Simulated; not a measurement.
## V_O in SiO2 (P3_121), charge −1

Aim: the structure, spin and electronic states of V_O in SiO2 (P3_121) with charge −1. The model is a cell of 72 host atoms with 1 O taken out.

Main program and level: unnamed code; plane-wave PAW DFT, r2SCAN; relaxation and single points of a defect supercell at fixed charge in a uniform background.

## (1) The structure

The cell holds 71 atoms: 24 Si and 47 O. Cell: a = 9.695 Å, b = 9.695 Å, c = 10.671 Å, α = 90.0°, β = 90.0°, γ = 120.0°. It derives from SiO2 (space group P3_121). Nearest the centre at fractional (0.293, 0.428, 0.559): Si10 at 1.59 Å, Si29 at 1.59 Å, O15 at 2.58 Å, O33 at 2.58 Å, O9 at 2.59 Å, O34 at 2.60 Å, O4 at 2.61 Å, O14 at 2.61 Å. The cell carries charge −1.

Coordinates:

```xyz
71
Lattice="9.6946 0.0000 0.0000 -4.8473 8.3957 0.0000 0.0000 0.0000 10.6706" Properties=species:S:1:pos:R:3 pbc="T T T"
Si    1.2870    2.2292    0.0000
Si   -1.1366    1.9687    3.5569
Si    2.2732    0.0000    1.7784
O     0.3026    1.7346    4.1860
O     0.7701    3.5926    0.6291
O    -1.0727    3.0685    2.4076
O     1.3509    1.1294    1.1493
O     3.1938    0.6052    2.9277
O     2.7263    2.4633    4.7062
Si    1.2870    2.2292    5.3353
Si   -1.1366    1.9687    8.8921
Si    2.2732    0.0000    7.1137
O     0.3026    1.7346    9.5213
O    -1.0727    3.0685    7.7428
O     1.3509    1.1294    6.4846
O     3.1938    0.6052    8.2630
O     2.7263    2.4633   10.0414
Si   -1.1366    6.4271    0.0000
Si   -3.5603    6.1666    3.5569
Si   -0.1504    4.1979    1.7784
O    -2.1210    5.9325    4.1860
O    -1.6535    7.7905    0.6291
O    -3.4964    7.2664    2.4076
O    -1.0727    5.3273    1.1493
O     0.7701    4.8031    2.9277
O     0.3026    6.6611    4.7062
Si   -1.1366    6.4271    5.3353
Si   -3.5603    6.1666    8.8921
Si   -0.1504    4.1979    7.1137
O    -2.1210    5.9325    9.5213
O    -1.6535    7.7905    5.9644
O    -3.4964    7.2664    7.7428
O    -1.0727    5.3273    6.4846
O     0.7701    4.8031    8.2630
O     0.3026    6.6611   10.0414
Si    6.1343    2.2292    0.0000
Si    3.7107    1.9687    3.5569
Si    7.1205    0.0000    1.7784
O     5.1499    1.7346    4.1860
O     5.6174    3.5926    0.6291
O     3.7746    3.0685    2.4076
O     6.1982    1.1294    1.1493
O     8.0410    0.6052    2.9277
O     7.5736    2.4633    4.7062
Si    6.1343    2.2292    5.3353
Si    3.7107    1.9687    8.8921
Si    7.1205    0.0000    7.1137
O     5.1499    1.7346    9.5213
O     5.6174    3.5926    5.9644
O     3.7746    3.0685    7.7428
O     6.1982    1.1294    6.4846
O     8.0410    0.6052    8.2630
O     7.5736    2.4633   10.0414
Si    3.7107    6.4271    0.0000
Si    1.2870    6.1666    3.5569
Si    4.6969    4.1979    1.7784
O     2.7263    5.9325    4.1860
O     3.1938    7.7905    0.6291
O     1.3509    7.2664    2.4076
O     3.7746    5.3273    1.1493
O     5.6174    4.8031    2.9277
O     5.1499    6.6611    4.7062
Si    3.7107    6.4271    5.3353
Si    1.2870    6.1666    8.8921
Si    4.6969    4.1979    7.1137
O     2.7263    5.9325    9.5213
O     3.1938    7.7905    5.9644
O     1.3509    7.2664    7.7428
O     3.7746    5.3273    6.4846
O     5.6174    4.8031    8.2630
O     5.1499    6.6611   10.0414
```

Screening for the image-charge correction: ε∞ = (2.49, 2.49, 2.52), ε0 = (4.64, 4.64, 4.86), computed on the host (DFPT, PBEsol, on the r2SCAN cell), and a cell off the functional's own equilibrium shifts the ionic part.

The relaxed host is scaled by −1.5 % along all axes; the dielectric constants are those of the unstrained host.

The cell's shortest repeat is 9.7 Å.

The run is spin-polarised, with the moment locked to 1 μB.

## (2) Relaxation, r2SCAN

Each atom starts 0.05 Å or so off its site in a random direction. Forces are taken at one point at (¼, ¼, ¼). The cell holds 1 electron more than the neutral one, with a uniform background that keeps it neutral on the whole. The electron count is odd, so at least one spin is unpaired; this run locks the moment at 1 μB.

qm1_M1.relax/input.yaml reads:

```yaml
crystal:
  lattice:
    - [4.84728554, 0.0, 0.0]
    - [-2.42364277, 4.19787241, 0.0]
    - [0.0, 0.0, 5.33528674]
  atoms:
    - { symbol: Si, position: [0.53102872, 0.53102872, 0.0] }
    - { symbol: Si, position: [0.0, 0.46897128, 0.66666667] }
    - { symbol: Si, position: [0.46897128, 0.0, 0.33333333] }
    - { symbol: O, position: [0.26903805, 0.413213, 0.78458424] }
    - { symbol: O, position: [0.586787, 0.85582505, 0.11791757] }
    - { symbol: O, position: [0.14417495, 0.73096195, 0.4512509] }
    - { symbol: O, position: [0.413213, 0.26903805, 0.21541576] }
    - { symbol: O, position: [0.73096195, 0.14417495, 0.5487491] }
    - { symbol: O, position: [0.85582505, 0.586787, 0.88208243] }
  supercell: [2, 2, 2]
  defects: [{ vacancy: 13 }]
total_charge: -1
basis:
  ecutwfc: 500
  xc_grid: 2
hamiltonian:
  xc: r2scan
  pseudopotentials: { kind: paw, paw: { folder: soft_1 } }
kpoints:
  mp_grid: { grid: [1, 1, 1], shift: [0.25, 0.25, 0.25] }
magnetization:
  spin_polarized: true
  initial_magnetization: 1
  spin_locking: { lock_magnetization: hard }
scf:
  occupations: { method: fixed }
  max_iter: 100
output:
  forces: true
  charged_corrections: { epsilon: [2.49, 2.49, 2.52], static_epsilon: [4.64, 4.64, 4.86] }
relax:
  f_tol: 0.02
  max_steps: 80
  random_displacement: { amplitude: 0.05, seed: 8555 }
checkpoint:
  write: "../qm1_M1.relax.run"
  compress: false
  write_wavefunctions: true
  write_every: 100000
```

Started as:

```
> dft run input.yaml --threads 4 --pin off --max-ram 15073MiB --backend cpu --events-out ev --progress --plain --runs-dir out
```

Numbers of over 12 decimals in the logs are rounded to 6 here.

The program printed:

```text
[... repeated set-up lines and file paths are left out, and long positions are rounded to six places ...]
Warning: This run holds its total moment fixed (magnetization.spin_locking.lock_magnetization: hard) and mixes its density by anderson or broyden (scf.mixing.algorithm, typed or taken by auto). [...]
Engine: dft, aarch64-unknown-linux-gnu
Pseudopotentials: kind: paw
Pseudopotential: Si, paw, valence charge 4, recommended cutoff 500 eV (meta_gga), soft_1/Si.paw
Pseudopotential: O, paw, valence charge 6, recommended cutoff 500 eV (meta_gga), soft_1/O.paw
Functional definition: r2SCAN
  parameter k0 = 0.174
  parameter k1 = 0.065
  parameter a1 = 4.9479
  exchange = r2scan_x(k0 = k0, k1 = k1, a1 = a1)
  correlation = r2scan_c
Crystal: 71 atoms, lattice volume = 868.512 Å³
Basis set: ecut = 500 eV, 22125 PW (Γ), exchange–correlation on 144×144×160 points (8 copies of the dense FFT grid, shifted against one another)
Bands: 261, of which v1, the nominal top of the filled ones, is band 190 counted from 1 (189 counted from 0)
Symmetry: 1 space group operations
k-points: 1
Non-local potential: Si, projectors of the file, l = 0: 2, l = 1: 2, l = 2: 1
Non-local potential: O, projectors of the file, l = 0: 2, l = 1: 2, l = 2: 1
PAW form: soft (Blöchl's): semilocal exchange-correlation on the pseudo side does not see the compensation charge
PAW frozen core: Si, regenerated for the run's functional (the file was generated under x = pbe(κ = 0.804, μ = 0.219515), c = pbe(β = 0.066725))
PAW frozen core: O, regenerated for the run's functional (the file was generated under x = pbe(κ = 0.804, μ = 0.219515), c = pbe(β = 0.066725))
PAW one-centre angular grid: Si, 302 points (default); XC on 160 Gauss nodes
PAW one-centre angular grid: O, 302 points (default); XC on 160 Gauss nodes
Initial density: superposition of atomic densities (chi_scale 0.1, normalization cell, long waves kept (reshape's long-wave potential 0.19 eV rms))
Starting moments: Σ|m| = 1 μB on 71 of 71 sites
Initial wavefunctions: pseudopotential atomic-orbital guess
Functional: x = r2scan, c = r2scan; τ floored in thin density (d = 2e-4 eV/Å³)
SCF iter   1: F=—  HF=-42163.575777 eV  |F-HF|=—  |Δ(HF+E_count)|=         —  Δρ=6.60e-2 (↑6.54e-2 ↓6.60e-2)  dr2=1.36e2  dr2_τ=4.22e0  dr2_m=1.21e-1  M=1.000 μB ∫|m|=1.027 μB  β_m=1.20  ethr=3.10e-3  ⟨swp⟩=5.0  Hψ=1836  notcnv=0  defer=136
preconditioner: auto → Resta (q_TF=auto, 2.376 Å⁻¹)  ε∞=2.9  [insulator: Δε(μ)=1.107 eV  Ē_g=15.532 eV  n_scr=212 (ndim 8)  ℏωp=21.3 eV  f_vac=0.001  ε∞_Penn≈2.9]
spin=Collinear: Resta preconditioning applied to the charge; magnetization (m = ρ↑ − ρ↓) channel mixes plain (no charge-response kernel on spin).
SCF iter   2: F=—  HF=-42138.483049 eV  |F-HF|=—  |Δ(HF+E_count)|=    2.51e1  Δρ=3.34e-2 (↑3.34e-2 ↓3.33e-2)  dr2=3.76e1  dr2_τ=4.07e-1  dr2_m=3.42e-3  M=1.000 μB ∫|m|=1.126 μB  β_m=1.20  ethr=3.10e-3  ⟨swp⟩=3.0  Hψ=936  notcnv=0  defer=136  κ⁻¹=1.0e0(r=1)
SCF iter   3: F=—  HF=-42135.292975 eV  |F-HF|=—  |Δ(HF+E_count)|=    3.19e0  Δρ=1.64e-2 (↑1.64e-2 ↓1.64e-2)  dr2=5.25e0  dr2_τ=8.40e-2  dr2_m=3.02e-3  M=1.000 μB ∫|m|=1.235 μB  β_m=1.20  ethr=3.10e-3  ⟨swp⟩=3.0  Hψ=856  notcnv=0  defer=134  κ⁻¹=5.5e-2(r=2)
SCF iter   4: F=—  HF=-42135.795901 eV  |F-HF|=—  |Δ(HF+E_count)|=   5.03e-1  Δρ=1.03e-2 (↑1.00e-2 ↓1.03e-2)  dr2=1.51e0  dr2_τ=3.65e-2  dr2_m=4.78e-3  M=1.000 μB ∫|m|=1.138 μB  β_m=1.20  ethr=1.39e-3  ⟨swp⟩=2.5  Hψ=478  notcnv=0  defer=139  κ⁻¹=9.5e-3(r=3)
SCF iter   5: F=—  HF=-42136.130320 eV  |F-HF|=—  |Δ(HF+E_count)|=   3.34e-1  Δρ=4.50e-3 (↑4.50e-3 ↓2.05e-3)  dr2=9.84e-1  dr2_τ=2.58e-3  dr2_m=2.23e-2  M=1.000 μB ∫|m|=1.101 μB  β_m=1.20  ethr=4.00e-4  ⟨swp⟩=3.0  Hψ=761  notcnv=0  defer=139  κ⁻¹=1.3e-3(r=4)
SCF iter   6: F=—  HF=-42136.188766 eV  |F-HF|=—  |Δ(HF+E_count)|=   5.84e-2  Δρ=5.59e-3 (↑5.59e-3 ↓1.93e-3)  dr2=1.37e0  dr2_τ=3.88e-3  dr2_m=4.69e-2  M=1.000 μB ∫|m|=1.129 μB  β_m=1.20  ethr=2.60e-4  ⟨swp⟩=2.0  Hψ=472  notcnv=0  defer=139  κ⁻¹=1.0e-4(r=5)
SCF iter   7: F=—  HF=-42136.063838 eV  |F-HF|=—  |Δ(HF+E_count)|=   1.25e-1  Δρ=2.38e-3 (↑2.38e-3 ↓1.07e-3)  dr2=1.68e-1  dr2_τ=1.10e-3  dr2_m=1.33e-2  M=1.000 μB ∫|m|=1.069 μB  β_m=1.20  ethr=2.60e-4  ⟨swp⟩=4.5  Hψ=648  notcnv=0  defer=139  κ⁻¹=2.9e-5(r=6)
SCF iter   8: F=—  HF=-42136.078290 eV  |F-HF|=—  |Δ(HF+E_count)|=   1.45e-2  Δρ=1.45e-3 (↑1.45e-3 ↓6.42e-4)  dr2=7.23e-2  dr2_τ=3.98e-4  dr2_m=3.71e-3  M=1.000 μB ∫|m|=1.076 μB  β_m=1.20  ethr=4.43e-5  ⟨swp⟩=3.5  Hψ=560  notcnv=0  defer=139  κ⁻¹=2.8e-5(r=7)
SCF iter   9: F=—  HF=-42136.076992 eV  |F-HF|=—  |Δ(HF+E_count)|=   1.30e-3  Δρ=7.05e-4 (↑7.05e-4 ↓4.11e-4)  dr2=1.92e-2  dr2_τ=1.34e-4  dr2_m=6.57e-4  M=1.000 μB ∫|m|=1.082 μB  β_m=1.20  ethr=1.91e-5  ⟨swp⟩=3.5  Hψ=407  notcnv=0  defer=139  κ⁻¹=2.1e-5(r=8)
SCF iter  10: F=—  HF=-42136.077915 eV  |F-HF|=—  |Δ(HF+E_count)|=   9.22e-4  Δρ=3.26e-4 (↑3.26e-4 ↓1.77e-4)  dr2=4.73e-3  dr2_τ=2.24e-5  dr2_m=1.73e-4  M=1.000 μB ∫|m|=1.084 μB  β_m=1.20  ethr=5.05e-6  ⟨swp⟩=2.5  Hψ=473  notcnv=0  defer=139  κ⁻¹=1.6e-5(r=8)
SCF iter  11: F=—  HF=-42136.078623 eV  |F-HF|=—  |Δ(HF+E_count)|=   7.09e-4  Δρ=1.22e-4 (↑1.22e-4 ↓6.98e-5)  dr2=5.93e-4  dr2_τ=2.80e-6  dr2_m=2.39e-5  M=1.000 μB ∫|m|=1.085 μB  β_m=1.20  ethr=1.25e-6  ⟨swp⟩=2.0  Hψ=560  notcnv=0  defer=139  κ⁻¹=1.6e-5(r=8)
SCF iter  12: F=—  HF=-42136.078629 eV  |F-HF|=—  |Δ(HF+E_count)|=   5.71e-6  Δρ=4.57e-5 (↑4.57e-5 ↓4.14e-5)  dr2=8.41e-5  dr2_τ=7.66e-7  dr2_m=1.08e-6  M=1.000 μB ∫|m|=1.087 μB  β_m=1.20  ethr=1.56e-7  ⟨swp⟩=3.0  Hψ=672  notcnv=0  defer=139  κ⁻¹=4.5e-6(r=8)
SCF iter  13: F=—  HF=-42136.078636 eV  |F-HF|=—  |Δ(HF+E_count)|=   7.03e-6  Δρ=2.65e-5 (↑2.65e-5 ↓2.13e-5)  dr2=2.61e-5  dr2_τ=2.10e-7  dr2_m=1.13e-6  M=1.000 μB ∫|m|=1.087 μB  β_m=1.20  ethr=2.22e-8  ⟨swp⟩=2.0  Hψ=633  notcnv=0  defer=139  κ⁻¹=3.3e-6(r=8)
SCF iter  14: F=—  HF=-42136.078637 eV  |F-HF|=—  |Δ(HF+E_count)|=   1.35e-6  Δρ=1.16e-5 (↑1.16e-5 ↓9.07e-6)  dr2=3.67e-6  dr2_τ=3.98e-8  dr2_m=1.94e-7  M=1.000 μB ∫|m|=1.087 μB  β_m=1.20  ethr=2.64e-9  ⟨swp⟩=5.0  Hψ=1567  notcnv=0  κ⁻¹=1.2e-6(r=8)
SCF iter  15: F=-42136.078637 eV  HF=-42136.078637 eV  |F-HF|=2.18e-7  |Δ(HF+E_count)|=   4.40e-7  Δρ=6.38e-6 (↑6.38e-6 ↓5.97e-6)  dr2=1.34e-6  dr2_τ=1.39e-8  dr2_m=1.96e-8  M=1.000 μB ∫|m|=1.087 μB  ethr=9.67e-10  ⟨swp⟩=4.0  Hψ=1190  notcnv=0
SCF 1 converged in 15 iterations: F = -42136.078637 eV  dr2 = 1.34e-6
  greatest PAW one-centre occupation: 0.880 electrons in one spin orbital (limit 2), on the O atom at site 32 (counted from 0), in its partial waves of l = 0
[...]
SCF iter   2: F=—  HF=-42141.782938 eV  |F-HF|=—  |Δ(HF+E_count)|=   6.37e-5  Δρ=6.10e-5 (↑6.10e-5 ↓6.09e-5)  dr2=9.52e-5  dr2_τ=8.93e-7  dr2_m=7.23e-8  M=1.000 μB ∫|m|=1.124 μB  β_m=1.20  ethr=4.05e-8  ⟨swp⟩=2.0  Hψ=845  notcnv=0  defer=139  κ⁻¹=1.0e0(r=1)
SCF iter   3: F=—  HF=-42141.783615 eV  |F-HF|=—  |Δ(HF+E_count)|=   6.77e-4  Δρ=2.60e-5 (↑2.59e-5 ↓2.60e-5)  dr2=1.61e-5  dr2_τ=3.88e-7  dr2_m=2.28e-8  M=1.000 μB ∫|m|=1.124 μB  β_m=1.20  ethr=2.51e-8  ⟨swp⟩=2.0  Hψ=682  notcnv=0  defer=130  κ⁻¹=8.9e-2(r=2)
SCF iter   4: F=—  HF=-42141.783617 eV  |F-HF|=—  |Δ(HF+E_count)|=   1.18e-6  Δρ=1.03e-5 (↑9.79e-6 ↓1.03e-5)  dr2=1.75e-6  dr2_τ=3.21e-8  dr2_m=1.79e-8  M=1.000 μB ∫|m|=1.124 μB  β_m=1.20  ethr=4.26e-9  ⟨swp⟩=2.0  Hψ=689  notcnv=0  defer=130  κ⁻¹=1.7e-3(r=3)
SCF iter   5: F=—  HF=-42141.783617 eV  |F-HF|=—  |Δ(HF+E_count)|=   7.67e-7  Δρ=4.41e-6 (↑4.41e-6 ↓4.35e-6)  dr2=3.44e-7  dr2_τ=6.94e-9  dr2_m=2.30e-9  M=1.000 μB ∫|m|=1.124 μB  β_m=1.20  ethr=4.61e-10  ⟨swp⟩=3.0  Hψ=661  notcnv=0  defer=130  κ⁻¹=3.1e-4(r=4)
SCF iter   6: F=—  HF=-42141.783617 eV  |F-HF|=—  |Δ(HF+E_count)|=   8.55e-8  Δρ=2.01e-6 (↑1.89e-6 ↓2.01e-6)  dr2=9.24e-8  dr2_τ=1.23e-9  dr2_m=8.13e-10  M=1.000 μB ∫|m|=1.124 μB  β_m=1.20  ethr=2.64e-11  ⟨swp⟩=5.0  Hψ=1574  notcnv=0  κ⁻¹=1.1e-4(r=5)
SCF iter   7: F=—  HF=-42141.783617 eV  |F-HF|=—  |Δ(HF+E_count)|=   4.64e-8  Δρ=7.19e-7 (↑5.67e-7 ↓7.19e-7)  dr2=1.18e-8  dr2_τ=1.75e-10  dr2_m=4.74e-10  M=1.000 μB ∫|m|=1.124 μB  β_m=1.20  ethr=2.44e-11  ⟨swp⟩=4.0  Hψ=1219  notcnv=0  κ⁻¹=1.8e-5(r=6)
SCF iter   8: F=-42141.783617 eV  HF=-42141.783617 eV  |F-HF|=2.23e-9  |Δ(HF+E_count)|=   1.24e-8  Δρ=3.90e-7 (↑3.90e-7 ↓3.80e-7)  dr2=3.29e-9  dr2_τ=5.60e-11  dr2_m=6.81e-11  M=1.000 μB ∫|m|=1.124 μB  ethr=3.11e-12  ⟨swp⟩=4.0  Hψ=1140  notcnv=0
SCF 14 converged in 8 iterations: F = -42141.783617 eV  dr2 = 3.29e-9
relax step  14: F+E_penalty+E_count = -42141.78361749 eV  Δ(F+E_penalty+E_count) = -1.182e-4 eV  max|allowed force component| = 1.653e-2 eV/Å  Δτ_max = 0.0027 Å  (8 SCF iters, accepted)
NSCF: frozen V_eff on 1 k-points
the band table was solved once a step of the walk had ended and its energy, with any forces and stress, was formed, with the checks that follow a solve (2838 applications of the Hamiltonian). They found nothing against the state; [...]
iter 1 solved again at ethr=1.00e-12 eV; its pass at ethr=3.10e-3 eV (dr2=3.32e-9 eV) is discarded
SCF iter   1: F=—  HF=-42141.783617 eV  |F-HF|=—  |Δ(HF+E_count)|=         —  Δρ=3.91e-7 (↑3.91e-7 ↓3.81e-7)  dr2=3.30e-9  dr2_τ=5.61e-11  dr2_m=6.97e-11  M=1.000 μB ∫|m|=1.124 μB  β_m=1.20  ethr=1.00e-12  ⟨swp⟩=2.0  Hψ=1835  notcnv=0
SCF iter   2: F=-42141.783617 eV  HF=-42141.783617 eV  |F-HF|=1.38e-9  |Δ(HF+E_count)|=   1.27e-9  Δρ=2.81e-7 (↑2.81e-7 ↓2.73e-7)  dr2=1.99e-9  dr2_τ=3.14e-11  dr2_m=1.08e-11  M=1.000 μB ∫|m|=1.124 μB  ethr=1.00e-12  ⟨swp⟩=3.0  Hψ=823  notcnv=0
SCF 15 converged in 2 iterations: F = -42141.783617 eV  dr2 = 1.99e-9
NSCF: frozen V_eff on 1 k-points
the band table was solved once a step of the walk had ended and its energy, with any forces and stress, was formed, with the checks that follow a solve (1827 applications of the Hamiltonian). They found nothing against the state; [...]
SCF converged after 2 iterations
Stability not checked: this state was not tested for a lower state beside it, because the mixer in use, unlike msr1, does not test its closes by its own steps (another_mixer; see scf.mixing.algorithm and scf.lower_state_search)
Magnetization: 1.0000 μB (190.0000 up, 189.0000 down)
Absolute magnetization: 1.1282 μB (∫|ρ↑−ρ↓|, with the PAW one-centre terms)
Spin contamination: 0.0097 ħ² per cell (⟨S²⟩ above its minimum at these occupations)
Per-site moments (μB) at R_I (Å): [(3.7121250430803284e-5, 0.662731), (-0.000613662, 0.659659), (3.636088155838192e-5, 0.662286), [... 68 left out ...]
Free energy (F): -42141.783617 eV
Harris-Foulkes:  -42141.783617 eV  (|F-HF|=1.38e-9)
Internal energy: -42141.783617 eV  (E = F + TS)
E sigma→0 (E₀):  -42141.783617 eV
Fermi energy:    7.885442 (↑ 7.885442, ↓ 3.732682) eV
--- Per-component energies (eV) ---
  E_band       = -1751.958294
  E_kinetic    = 9250.458764
  E_local      = -22436.615287  (includes V_loc(G=0)·N_el)
  E_nonlocal   = 2945.578665
  E_hartree    = 8234.889674
  E_xc         = -4664.034693
  E_vxc        = -6137.633947  (∫ρ·V_xc dr)
  E_paw        = -20239.777851  (= ΣΔE_a)
  E_vpaw       = -2225.249737  (= ΣTr[D̂ρ^β])
  E_aug_tail   = 0.013135  (compensation charges beyond the density's cutoff)
  E_vtau       = 381.710814  (kinetic-family band-sum trace: ∫τ·v_τ [+ j·A + Jᵃ·Aᵃ] dr)
  E_ewald      = -15228.960399
  E_core_change = -3.335627  (= ΣΔE_core)
  E_smearing   = -0.000000  (= −TS)
  E_closure    = -0.000000  (closes the sum)
  E_deformation_potential = -12.286449  (in the stress; not in F)
  Σ components = -42141.783617   (vs F -42141.783617, Δ=0.00e0)
--- Forces (eV/Å), atoms counted from 1 ---
  atom   1  Si     0.00404886     0.00303632     0.00058694
  atom   2  Si     0.00442610    -0.00103667     0.00357262
  [... 1 atom left out ...]
  atom   4  O     -0.00283393    -0.00169593    -0.00356255
  [... 4 atoms left out ...]
  atom   9  O     -0.00608235     0.00202677     0.00652390
  atom  10  Si    -0.00539833     0.00380079    -0.00341011
  [... 3 atoms left out ...]
  atom  14  O      0.00862089     0.00982748    -0.00614933
  atom  15  O     -0.00152451    -0.00464459     0.00243977
  [... 9 atoms left out ...]
  atom  25  O      0.00146824     0.00100198     0.00069014
  atom  26  O     -0.00087582    -0.00063095     0.00147362
  [... 2 atoms left out ...]
  atom  29  Si    -0.00020105     0.00121671     0.00218161
  [... 3 atoms left out ...]
  atom  33  O      0.00991649    -0.01652760     0.00581074
  atom  34  O     -0.00367366    -0.00264861    -0.00100265
  [... 37 atoms left out ...]
  max |Σ_I F_I| component: 6.49e-4 eV/Å
--- Charged-cell corrections in eV (Makov–Payne, q = -1.000 e, ε = [4.640, 4.640, 4.860]) ---
  F (periodic)     = -42141.783617  (uncorrected; the corrections below are reported, never added to it)
  E_corr1          = +0.454796  (monopole, q²α_M/2ε̄L, of the cell on which ε is isotropic)
  F Makov-Payne    = -42141.328821  (F + E_corr1; no measured alignment; for a localised charge, not one spread in a band: unchecked)
  no potential alignment in this run, which stands beside a crystal: run the host's input off dft write-host-input, and read the two finished runs by dft place-levels (neither reads a slab, a wire or a sheet, whose cell leaves a vacuum)
--- Band table (eV) ---
  k-point 0 ↑: bands = ["-17.9730", "-17.8012", "-17.7855", "-17.7375", [... 253 left out ...] "15.2688", "15.2911", "15.3934", "15.4242"]
  k-point 0 ↓: bands = ["-17.9716", "-17.7999", "-17.7841", "-17.7356", [... 253 left out ...] "15.2865", "15.3137", "15.4201", "15.4482"]
--- Relaxed structure (14 steps of the walk, 11 accepted, 0 SCFs on fresh bases) ---
  F+E_penalty+E_count = -42141.78361749 eV   max|allowed force component| = 1.653e-2 eV/Å
  atoms:
    - { symbol: Si, position: [0.266977, 0.267790, 0.001326] }
    - { symbol: Si, position: [-0.004021, 0.225413, 0.332548] }
    [... 1 atom left out ...]
    - { symbol: O, position: [0.128267, 0.186759, 0.383153] }
    [... 4 atoms left out ...]
    - { symbol: O, position: [0.424966, 0.319243, 0.446002] }
    - { symbol: Si, position: [0.250496, 0.283461, 0.505697] }
    [... 3 atoms left out ...]
    - { symbol: O, position: [0.076166, 0.352958, 0.713433] }
    - { symbol: O, position: [0.204014, 0.132738, 0.603558] }
    [... 9 atoms left out ...]
    - { symbol: O, position: [0.359032, 0.566187, 0.282154] }
    - { symbol: O, position: [0.444288, 0.813163, 0.433219] }
    [... 2 atoms left out ...]
    - { symbol: Si, position: [0.259703, 0.473742, 0.656095] }
    [... 3 atoms left out ...]
    - { symbol: O, position: [0.230245, 0.612995, 0.590857] }
    - { symbol: O, position: [0.347946, 0.565126, 0.793545] }
    [... 37 atoms left out ...]
```

The job ended after 8.9 min (4 threads of Arm Neoverse V2, shared host; peak memory 3.5 GiB; 35 min of CPU time).

Relaxation path:

| step | energy less that of the first step (eV) | largest force component (eV/Å) |
| --- | --- | --- |
| 1 | 0.0000 | 5.0999 |
| 2 | -2.7896 | 3.0951 |
| 3 | -5.2009 | 1.1491 |
| 4 | -5.3995 | 1.0452 |
| 5 | -5.5843 | 0.3042 |
| 6 | -5.6392 | 0.1499 |
| 7 | -5.6711 | 0.1260 |
| 8 | -5.6548 | 0.2797 |
| 9 | -5.7006 | 0.1748 |
| 10 | -5.6869 | 0.1205 |
| 11 | -5.7044 | 0.0357 |
| 12 | -5.6948 | 0.2058 |
| 13 | -5.7049 | 0.0325 |
| 14 | -5.7050 | 0.0165 |

Relaxation steps 8, 10, 12 were tried and not accepted.

The atoms that moved most (Å, from the sites as typed, ahead of the random displacement, the mean shift of all atoms taken out):

| atom | dx | dy | dz | length |
| --- | --- | --- | --- | --- |
| Si29 | 0.375 | -0.223 | -0.118 | 0.452 |
| O33 | 0.337 | -0.183 | -0.185 | 0.425 |
| Si10 | -0.229 | 0.148 | 0.056 | 0.279 |
| O9 | -0.151 | 0.214 | 0.048 | 0.267 |
| O34 | -0.133 | -0.061 | 0.200 | 0.248 |
| O59 | -0.012 | -0.099 | -0.175 | 0.202 |
| O4 | 0.039 | -0.169 | -0.102 | 0.202 |
| O14 | 0.103 | -0.108 | -0.135 | 0.201 |

The largest force component ends at 0.0165 eV/Å, within the tolerance of 0.02 eV/Å. The energy fell by 5.70 eV, counted from the randomly displaced start.

The atoms nearest to the centre after the run:

| atom | distance (Å) |
| --- | --- |
| Si29 | 1.234 |
| Si10 | 1.369 |
| O33 | 2.193 |
| O9 | 2.352 |
| O14 | 2.480 |
| O15 | 2.586 |
| O34 | 2.759 |
| O4 | 2.794 |

Among the atoms that came to bonding distance: Si10–Si29 2.41 Å (from 3.02).

(Continued in part 2 of 2.)

[Logs are printed without paths, hosts, clocks, repeated set-up lines and the standing remarks that a program may print on its own settings, such as how far it seeks lower states.]

[Hosts, paths, dates, database ids (printed as entryN), source tags and the programs' standing remarks are cut or masked in the printed files.]

[A defect's name tells the site on which it was built; relaxed atoms can leave that site.]

[For some hosts the program warned that the k-mesh of the response run may be too coarse for force constants and the static dielectric constant; such warnings are not shown here.]
